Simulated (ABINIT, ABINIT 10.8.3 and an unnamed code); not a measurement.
# CuI (Marshite): Bethe-Salpeter spectra with ABINIT

Aim: follow the lowest exciton of CuI (Marshite) as the mesh is refined.

Program: ABINIT 10.8.3 and the unnamed code. Level of theory: PBE and many-body steps on it, plane waves. Results are calculated unless marked as measured.

The database entry behind the starting cell differs from later determinations by our own check (about 0.15 % long (mineral sample)), so it need not match the best structure at ambient conditions.

In doubt: a PseudoDojo file used here is known to give poor structures and forces, which bears on pressures, cells, forces and phonons.

**1. Set-up**

It takes space group F-43m (No. 216, cubic). The conventional cell has a = 6.063 Å, b = 6.063 Å, c = 6.063 Å, α = 90.00°, β = 90.00°, γ = 90.00°. Nearest to Cu lie 4 I at 2.63 Å. Nearest to I lie 4 Cu at 2.63 Å. Farther neighbours and most contacts between anions are not listed.

The cell and positions come from the Crystallography Open Database and are kept as given unless a step says otherwise. Spin-orbit coupling is left out unless a step names it.

**2. Empty states on the mesh, 4×4×4 mesh, 239 bands**

This step: ABINIT 10.8.3; DFT, PBE, plane waves, norm-conserving pseudopotentials.

The sums over transitions need many empty states on a uniform mesh; this step solves for them.

File run.abi:

```
acell 3*1.0 Angstrom
rprim 
  0.000000000000 3.031500000000 3.031500000000
  3.031500000000 -0.000000000000 3.031500000000
  3.031500000000 3.031500000000 0.000000000000
ntypat 2
znucl 29 53
natom 2
typat 1 2
xred 
  0.250000000000 0.250000000000 0.250000000000
  0.000000000000 0.000000000000 0.000000000000
pp_dirpath "pseudos"
pseudos "Cu.upf, I.upf"
ecut 42
ngkpt 4 4 4
nshiftk 1
shiftk 0 0 0
kptopt 1
chksymbreak 0
irdden 1
istwfk *1
nband 239
prtvol 0
optdriver 6
gwr_task "HDIAGO"
paral_kgb 0
occopt 1
indata_prefix "in"
outdata_prefix "out"
tmpdata_prefix "tmp"
```

The run is started by

```bash
$ OMP_NUM_THREADS=1 mpirun -n 8 abinit run.abi > log
```

The log of the run:

```text
.Version 10.8.3 of ABINIT. v10.8.2 released Aug 2026.

 Symmetries : space group F-4 3 m (#216); Bravais cF (face-center cubic)
[... echo of the input left out ...]
== DATASET  1 ==================================================================
-   mpi_nproc: 8, omp_nthreads: 1 (-1 if OMP is not activated)

--- !DatasetInfo
iteration_state: {dtset: 1, }
dimensions: {natom: 2, nkpt: 8, mband: 239, nsppol: 1, nspinor: 1, nspden: 1, mpw: 4916, }
cutoff_energies: {ecut:  42.0, pawecutdg:  -1.0, }
[...]
Direct band gap semiconductor
 Fundamental gap:     1.093 (eV)
   VBM:     3.896 (eV) at k: [ 0.0000E+00,  0.0000E+00,  0.0000E+00]
   CBM:     4.989 (eV) at k: [ 0.0000E+00,  0.0000E+00,  0.0000E+00]
 Direct gap:         1.093 (eV) at k: [ 0.0000E+00,  0.0000E+00,  0.0000E+00]

== END DATASET(S) ==============================================================
================================================================================

 -outvars: echo values of variables after computation  --------
           etotal      0.0000000000E+00
            nband         239
             nkpt           8
          spgroup         216
 [... the other variables as echoed above ...]

 Calculation completed.
```

Wall time 71 s (8 MPI ranks of Arm Neoverse V2, shared host); peak memory 11 GiB; 9.4 min of CPU time.

This step gave:

* gap: 1.093 eV
* k of the valence top: 0, 0, 0
* k of the conduction bottom: 0, 0, 0
* least direct gap: 1.093 eV
* k points computed: 8
* lowest point of the top converged band, above the valence top: 133.6907 eV

On this mesh the gap is 1.093 eV.

The density comes from a self-consistent run that is not shown.

**3. Screening, 4×4×4 mesh, 231 bands, screening to 209.5 eV**

The RPA dielectric matrix is built and inverted for each q.

This step: RPA screening on PBE, plane waves, norm-conserving pseudopotentials.

Edit run.abi of step 2 so:

```diff
@@ -20,10 +20,11 @@
 chksymbreak 0
-irdden 1
 istwfk *1
-nband 239
-prtvol 0
-optdriver 6
-gwr_task "HDIAGO"
-paral_kgb 0
 occopt 1
+irdwfk 1
+optdriver 3
+nband 231
+ecuteps 7.7
+inclvkb 2
+awtr 1
+symchi 1
 indata_prefix "in"
```

The log of the run:

```text
.Version 10.8.3 of ABINIT. v10.8.2 released Aug 2026.

 Symmetries : space group F-4 3 m (#216); Bravais cF (face-center cubic)
[... echo of the input left out ...]
== DATASET  1 ==================================================================
-   mpi_nproc: 8, omp_nthreads: 1 (-1 if OMP is not activated)

--- !DatasetInfo
iteration_state: {dtset: 1, }
dimensions: {natom: 2, nkpt: 8, mband: 231, nsppol: 1, nspinor: 1, nspden: 1, mpw: 4916, }
cutoff_energies: {ecut:  42.0, pawecutdg:  -1.0, }
[...]
--------------------------------------------------------------------------------
[... chi0 elements left out ...]
 For q-point:  0.000010 0.000020 0.000030
  dielectric constant =  10.2233
  dielectric constant without local fields =  10.9015

  Average fulfillment of the sum rule on Im[epsilon] for q-point    1 :     68.04  [%]
[... wings left out ...]
  q-point number  2        q = ( 0.250000, 0.000000, 0.000000) [r.l.u.]
--------------------------------------------------------------------------------
[... chi0 elements left out ...]
  Average fulfillment of the sum rule on Im[epsilon] for q-point    2 :     75.76  [%]

 [... 6 further q-points ...]
```

The job ended after 61 s (8 MPI ranks; peak memory 2.9 GiB; 8.1 min of CPU time).

Numbers from this step:

```yaml
eps_infinity_with_local_fields_on_this_mesh_along_the_program_s_q_direction: 10.22
the_same_without_local_fields: 10.90
plasma_frequency: 25.37 eV
plane_waves_in_the_screening_matrix: 387
```

Local fields lower ε∞ by 6 %.

**4. Self-energy, 4×4×4 mesh, 231 bands, screening to 209.5 eV**

The self-energy is evaluated for the states that the input lists, and the levels follow from it, in one-shot runs by the linearised quasiparticle equation.

This step: G0W0 on PBE, plane waves, norm-conserving pseudopotentials.

Edit run.abi of step 3 so:

```diff
@@ -23,8 +23,15 @@
 irdwfk 1
-optdriver 3
+optdriver 4
 nband 231
+gwcalctyp 0
+ecutsigx 42
+symsigma 1
+nkptgw 1
+kptgw 
+  0.0000000000 0.0000000000 0.0000000000
+bdgw 
+  11 17
 ecuteps 7.7
-inclvkb 2
-awtr 1
-symchi 1
+irdscr 1
+ppmodel 1
 indata_prefix "in"
```

The log of the run:

```text
.Version 10.8.3 of ABINIT. v10.8.2 released Aug 2026.

 Symmetries : space group F-4 3 m (#216); Bravais cF (face-center cubic)
[... echo of the input left out ...]
== DATASET  1 ==================================================================
-   mpi_nproc: 8, omp_nthreads: 1 (-1 if OMP is not activated)

--- !DatasetInfo
iteration_state: {dtset: 1, }
dimensions: {natom: 2, nkpt: 8, mband: 231, nsppol: 1, nspinor: 1, nspden: 1, mpw: 4916, }
cutoff_energies: {ecut:  42.0, pawecutdg:  -1.0, }
[...]
15   8.755  -9.970  -5.573  -4.225   0.804  -0.244  -9.832   0.138   8.893
       16   8.755  -9.970  -5.573  -4.225   0.804  -0.244  -9.832   0.138   8.893
       17   8.755  -9.970  -5.573  -4.225   0.804  -0.244  -9.832   0.138   8.893

== END DATASET(S) ==============================================================
================================================================================

 -outvars: echo values of variables after computation  --------
           etotal      0.0000000000E+00
            nband         231
             nkpt           8
          spgroup         216
 [... the other variables as echoed above ...]

 Calculation completed.
```

Run time: 12 s. Hardware: 8 MPI ranks; peak memory 2.5 GiB; 96 s of CPU time.

Numbers from this step:

| Item | Value |
| --- | --- |
| G0W0 gap on the points computed | 1.573 eV |
| starting gap on the mesh | 1.093 eV |
| k of the valence top | 0, 0, 0 |
| k of the conduction bottom | 0, 0, 0 |
| least direct G0W0 gap on the computed points | 1.573 eV |

The gap on the mesh goes from 1.09 eV to 1.57 eV, a correction of +0.48 eV.

The gap opens by 0.480 eV; the next steps shift the empty bands rigidly by 0.480 eV.

**5. Triplet (no exchange term)**

Light makes an electron and a hole together. The Bethe-Salpeter equation adds their screened attraction and their exchange, in a window of bands around the gap.

This step: Bethe-Salpeter equation on PBE with a scissors shift, plane waves, norm-conserving pseudopotentials.

Edit run.abi of step 4 so:

```diff
@@ -23,15 +23,17 @@
 irdwfk 1
-optdriver 4
-nband 231
-gwcalctyp 0
-ecutsigx 42
-symsigma 1
-nkptgw 1
-kptgw 
-  0.0000000000 0.0000000000 0.0000000000
-bdgw 
-  11 17
-ecuteps 7.7
+optdriver 99
+bs_calctype 1
+mbpt_sciss 0.480 eV
+bs_loband 9
+nband 15
+bs_exchange_term 0
+bs_coulomb_term 11
+bs_coupling 0
+bs_algorithm 1
+bs_freq_mesh 0 6 0.05 eV
+zcut 0.15 eV
+ecuteps 4
+ecutwfn 21
+inclvkb 2
 irdscr 1
-ppmodel 1
 indata_prefix "in"
```

The log of the run:

```text
.Version 10.8.3 of ABINIT. v10.8.2 released Aug 2026.

 Symmetries : space group F-4 3 m (#216); Bravais cF (face-center cubic)
[... echo of the input left out ...]
== DATASET  1 ==================================================================
-   mpi_nproc: 8, omp_nthreads: 1 (-1 if OMP is not activated)

--- !DatasetInfo
iteration_state: {dtset: 1, }
dimensions: {natom: 2, nkpt: 8, mband: 15, nsppol: 1, nspinor: 1, nspden: 1, mpw: 1759, }
cutoff_energies: {ecut:  21.0, pawecutdg:  -1.0, }
electrons: {nelect:   2.60000000E+01, charge:   0.00000000E+00, occopt:   1.00000000E+00, tsmear:   1.00000000E-02, }

 Exciton: Calculation of dielectric properties by solving the Bethe-Salpeter equation
 in frequency domain and reciprocal space on a transitions basis set.
 Based on a program developed by L. Reining, V. Olevano, F. Sottile,
 S. Albrecht, and G. Onida. Incorporated in ABINIT by M. Giantomassi.

.Using double precision arithmetic ; gwpc =  8

[... cell and pseudopotentials left out ...]
--------------------------------------------------------------------------------

 ==== K-mesh for the wavefunctions ====
 Number of points in the irreducible wedge :     8
[... list of points left out ...]
 Together with 24 symmetry operations and time-reversal symmetry
 yields    64 points in the full Brillouin Zone.

 ==== Q-mesh for the screening function ====
 Number of points in the irreducible wedge :     8
[... list of points left out ...]
 Together with 24 symmetry operations and time-reversal symmetry
 yields    64 points in the full Brillouin Zone.

 vcoul_init : cutoff-mode = AUXILIARY_FUNCTION
 q-points for optical limit:   1
     1)      0.000010    0.000020    0.000030
 setmesh: FFT mesh size selected  =    24x   24x   24
          total number of points  =        13824

 ==== Fundamental parameters for the solution of the Bethe-Salpeter equation: ====
 Algorithm: Direct diagonalization.
 Dimension of the v, W matrices,  npweps  = 137
 Cutoff for the wavefunctions,    npwwfn  = 1759
 Number of k-points in the IBZ,   nkibz   = 8
 Highest empty band included,     nband   = 15
 === Spin UP ===
 Number of resonant transitions          640
 Lowest occupied state                   9
 Highest occupied state                  13
 Lowest unoccupied state                 14
 Highest unoccupied state                15
 Minimum frequency [eV]           Emin    =   0.00
 Maximum frequency [eV]           Emax    =   6.00
 Frequency step [eV]              dE      =   0.05
 Lorentzian broadening [eV]       eta     =   0.15
 RPA L0 with KS energies and KS wavefunctions
 Scissors operator energy [eV] =          0.48
 Local fields effects (v term) excluded
 Excitonic effects (W term) included
 Full W_GG' included
 W is read from an external SCR file
 Resonant-only calculation (Hermitian case)

 Calculating epsilon_Macro(q-->0,w), along the following directions:
 q = (  1.052800  0.000000  0.000000) [r.l.u.]
 q = (  0.000000  1.052800  0.000000) [r.l.u.]
 q = (  0.000000  0.000000  1.052800) [r.l.u.]
 q = (  0.000000  0.911752  0.911752) [r.l.u.]
 q = (  0.911752  0.000000  0.911752) [r.l.u.]
 q = (  0.911752  0.911752  0.000000) [r.l.u.]
 Number of electrons calculated from density =   25.9001; Expected =   26.0000
 average of density, n =  0.068881
 r_s =    1.5133
 omega_plasma =   25.3167 [eV]

. Writing resonant excitonic Hamiltonian on file out_BSR; file size=   0.00 [Gb].
 Direct diagonalization of the resonant excitonic Hamiltonian, Matrix size= 640
. Using LAPACK sequential version.
 Excitonic eigenvalues in eV up to n=   32
   1.29207   1.29296   1.29333   2.61898   2.63561   2.63615   2.78469   2.78509
   2.80888   2.81628   2.81662   2.83322   2.83338   2.83877   2.83903   2.83937
   2.84741   2.84758   2.84779   3.03725   3.03732   3.04407   3.04448   3.04996
   3.05952   3.05969   3.06374   3.11748   3.11754   3.57674   3.57923   3.60058

 First excitonic eigenvalue=    1.29 [eV]
 Last  excitonic eigenvalue=    7.54 [eV]

 GW  direct gap       1.57  0.00 [eV]
 EXC direct gap       1.29  0.00 [eV]
 EXC binding energy   0.28  0.00 [eV]

 Excitonic eigenvalues up to the GW energy gap [eV]
  1 (  1.29  0.00)
  2 (  1.29  0.00)
  3 (  1.29  0.00)

 Macroscopic dielectric function:
 omega [eV] <KS_RPA_nlf>  <GW_RPA_nlf>  <BSE>
   0.0000   8.0862   0.0000   6.6560   0.0000   8.0622   0.0000
   0.0500   8.0932   0.0453   6.6587   0.0171   8.0678   0.0354
   0.1000   8.1145   0.0917   6.6670   0.0343   8.0847   0.0714
   0.1500   8.1503   0.1400   6.6809   0.0518   8.1132   0.1084
   0.2000   8.2015   0.1916   6.7006   0.0699   8.1536   0.1472
   0.2500   8.2690   0.2476   6.7261   0.0888   8.2066   0.1885
   0.3000   8.3542   0.3099   6.7579   0.1086   8.2729   0.2329
   0.3500   8.4590   0.3804   6.7962   0.1296   8.3536   0.2816
   0.4000   8.5856   0.4619   6.8414   0.1521   8.4500   0.3356
   0.4500   8.7371   0.5580   6.8940   0.1764   8.5638   0.3964

 Writing KS-RPA macroscopic dielectric function without local fields to file: out_RPA_NLF_MDF
 Writing GW-RPA macroscopic dielectric function without local fields to file: out_GW_NLF_MDF
 Writing EXC Macroscopic dielectric function to file: out_EXC_MDF

== END DATASET(S) ==============================================================
================================================================================

 -outvars: echo values of variables after computation  --------
           etotal      0.0000000000E+00
            nband          15
             nkpt           8
          spgroup         216
 [... the other variables as echoed above ...]

 Calculation completed.
```

The job ended after 7.2 s (8 MPI ranks; peak memory 0.66 GiB).

Lines within 3 meV are set at the lowest of them, and the highest group, which the list may cut short, is left out. Lines of the exciton spectrum (strongest = 100):

```csv
position (eV),lines merged,"oscillator strength, relative"
1.292,3,100
2.619,1,31
2.636,2,57
2.785,2,0.1
2.809,1,0.0
2.816,2,0.1
2.833,2,0.0
```

Mean over the three Cartesian directions of q; broadening 0.15 eV; transition window only. Limits: finite bands, cutoff and mesh; d shell near the gap, gap tends to lie low; no spin-orbit coupling; exciton not shown settled in the k mesh. Table of ε₂ by photon energy; read off at these points:

```
photon energy (eV)    BSE  no electron-hole interaction  Kohn-Sham, no shift
              0.00      0                             0                    0
              0.15  0.109                        0.0518                0.140
              0.30  0.233                         0.109                0.310
              0.50  0.467                         0.203                0.674
              0.65  0.757                         0.302                 1.23
              0.80   1.29                         0.449                 2.53
              0.95   2.46                         0.692                 6.38
              1.15   7.98                          1.41                 10.6
              1.30   15.1                          2.88                 4.31
              1.45   7.37                          7.32                 2.03
              1.60   3.18                          11.8                 1.28
              1.75   1.87                          5.23                 1.03
              1.95   1.43                          1.91                 1.07
              2.10   1.58                          1.25                 1.39
              2.25   2.28                          1.04                 2.22
              2.40   4.41                          1.06                 4.60
              2.55   10.8                          1.32                 10.9
              2.65   13.5                          1.70                 11.6
              2.75   8.73                          2.43                 8.94
              2.90   4.14                          5.19                 5.73
              3.05   3.03                          11.6                 2.78
              3.20   2.02                          9.56                 1.83
              3.40   1.84                          5.19                 1.82
              3.55   2.64                          2.59                 2.06
              3.70   3.19                          1.79                 2.47
              3.85   4.18                          1.76                 4.24
              4.00   7.58                          2.05                 9.37
              4.20   10.8                          2.61                 15.5
              4.30   11.3                          3.71                 15.1
              4.35   10.9                          4.67                 12.9
              4.50   8.89                          10.4                 6.42
              4.65   5.64                          14.9                 3.48
              4.80   3.53                          14.4                 2.93
              5.00   2.83                          5.83                 2.19
              5.15   2.24                          3.32                 1.63
              5.30   1.69                          2.92                 1.37
              5.45   1.38                          2.34                 1.58
              5.65   1.75                          1.58                 3.56
              5.80   3.44                          1.37                 6.23
              5.95   4.50                          1.67                 4.79
```

The lowest triplet lies at 1.292 eV; without spin-orbit coupling triplets are dark, so no spectrum is read.

(Part 1 of 3 ends here.)

[Paths, hosts, dates, memory and timing lines, banners, echoed tables and standing remarks are left out of the program output.]

[Logs are printed without paths, hosts, clocks, repeated set-up lines and the standing remarks that a program may print on its own settings, such as how far it seeks lower states.]

[Runs of the session that timed out or met a known fault of the program may be left out.]

[Hosts, paths, dates, database ids (printed as entryN), source tags and the programs' standing remarks are cut or masked in the printed files.]

[G0W0 gaps are taken among the corrected bands and points alone; a level outside them can change the order at an edge.]

[Where the unnamed code stands beside ABINIT at settings called matched, ABINIT's density can come from a denser mesh and the files from another edition; pairs whose starting gaps differed by over 0.03 eV were left out, so agreement reads better than it is.]
